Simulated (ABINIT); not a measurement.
## Aluminum: vibrational entropy S against temperature, fitted and tested on a withheld row

System: Aluminum, 1 Al in the cell, space group Fm-3m. Cell as run: a = 2.856, b = 2.856, c = 2.856 Å, angles 60.0, 60.0, 60.0°, 1 atoms. From the study “Aluminum (Fm-3m): electron-phonon coupling”.

Method: DFT PBE, scalar-relativistic, plane waves, PseudoDojo norm-conserving pseudopotentials (ABINIT 10.8.3). Settings shared by all rows: cutoff 16 Ha, 12×12×12 k-mesh, nonlocal form Legendre, Gaussian occupations, smearing width 0.01 Ha, 4×4×4 q-mesh, DOS mesh 19×19×19. The electron-phonon coupling of Aluminum (Fm-3m) is weak, λ = 0.39 with ω_log = 319 K, which gives an estimated Tc of 0.44 K at μ* = 0.13; the meshes were not tested. These are harmonic frequencies at zero temperature: anharmonic shifts and linewidths and thermal expansion are left out.

Harmonic thermodynamic functions per atom, summed over the density of states scaled to three modes an atom; melting is ignored.

The table, with one value held back:

```csv
temperature (K),vibrational entropy S (J/mol-atom/K)
0,0.00
50,1.16
100,6.61
200,18.42
300,27.26
400,33.97
500,39.31
600,43.74
700,?
800,50.79
900,53.70
1000,56.30
```

Choose a law, fit it, and give the withheld vibrational entropy S (temperature = 700 K).

**Law.** At high temperature the harmonic entropy is S = 3R [ln(T/θ₀) + 1] + b/T², with kθ₀ the geometric mean of ħω, so S − 3R ln T is a straight line in 1/T² (3R = 24.943 J/(mol K), T in K). Only rows from 300 K up are used. In symbols, S − 3R ln T = c0 + c1 (10⁴/T²), with vibrational entropy S in J/mol-atom/K.

**Fit.** Least squares on 7 rows: the means are 0.0399084 for 10⁴/T² and -115.706 for S − 3R ln T; the sums about the means are Sxx = 0.00797109 and Sxy = 0.0781363. So c1 = Sxy/Sxx = 9.8025 and c0 = -115.706 − c1 × 0.0399084 = -116.097.

```csv
temperature (K),10⁴/T²,S − 3R ln T,computed,fit,computed − fit
300,0.11111,-115.0117,27.26,27.264,-0.004
400,0.0625,-115.4775,33.97,33.963,0.007
500,0.04,-115.7035,39.31,39.309,0.001
600,0.027778,-115.8212,43.74,43.736,0.004
800,0.015625,-115.9469,50.79,50.793,-0.003
900,0.012346,-115.9749,53.70,53.699,0.001
1000,0.01,-116.0029,56.30,56.304,-0.004
```

The intercept is 3R (1 − ln θ₀), so θ₀ = exp(1 − c0/3R) = 286 K, or 198 cm⁻¹.

**Prediction.** At temperature = 700 K, 10⁴/T² = 0.020408, the fit gives S − 3R ln T = -115.8970, so the law predicts 47.509 J/mol-atom/K. The computed value is 47.51 J/mol-atom/K, within one unit of its last digit of the prediction. The row lies between fitted rows, so this is an interpolation.

Measured cost of this study's runs, whether or not they are used above (ABINIT, PBE, Al, 1 atom, k-mesh 12×12×12, cutoff 16 Ha), on shared hosts:

| run | q-mesh | hardware | wall time |
| --- | --- | --- | --- |
| single point | – | 2 MPI ranks of Intel Xeon 6975P-C (Granite Rapids) | 2.3 s |
| phonons by linear response | 4×4×4 | 2 MPI ranks of Intel Xeon 6975P-C (Granite Rapids) | 3.1 min |
| phonon density of states | 4×4×4 | 1 thread of Intel Xeon 6975P-C (Granite Rapids) | 0.78 s |

Each time is that of one step. Some steps read the files of earlier runs, which need not all be listed here.

[Host names and launcher messages were left out of these logs when they were recorded.]

[Logs are printed without paths, hosts, clocks, repeated set-up lines and the standing remarks that a program may print on its own settings, such as how far it seeks lower states.]

[Hosts, paths, dates, database ids (printed as entryN), source tags and the programs' standing remarks are cut or masked in the printed files.]
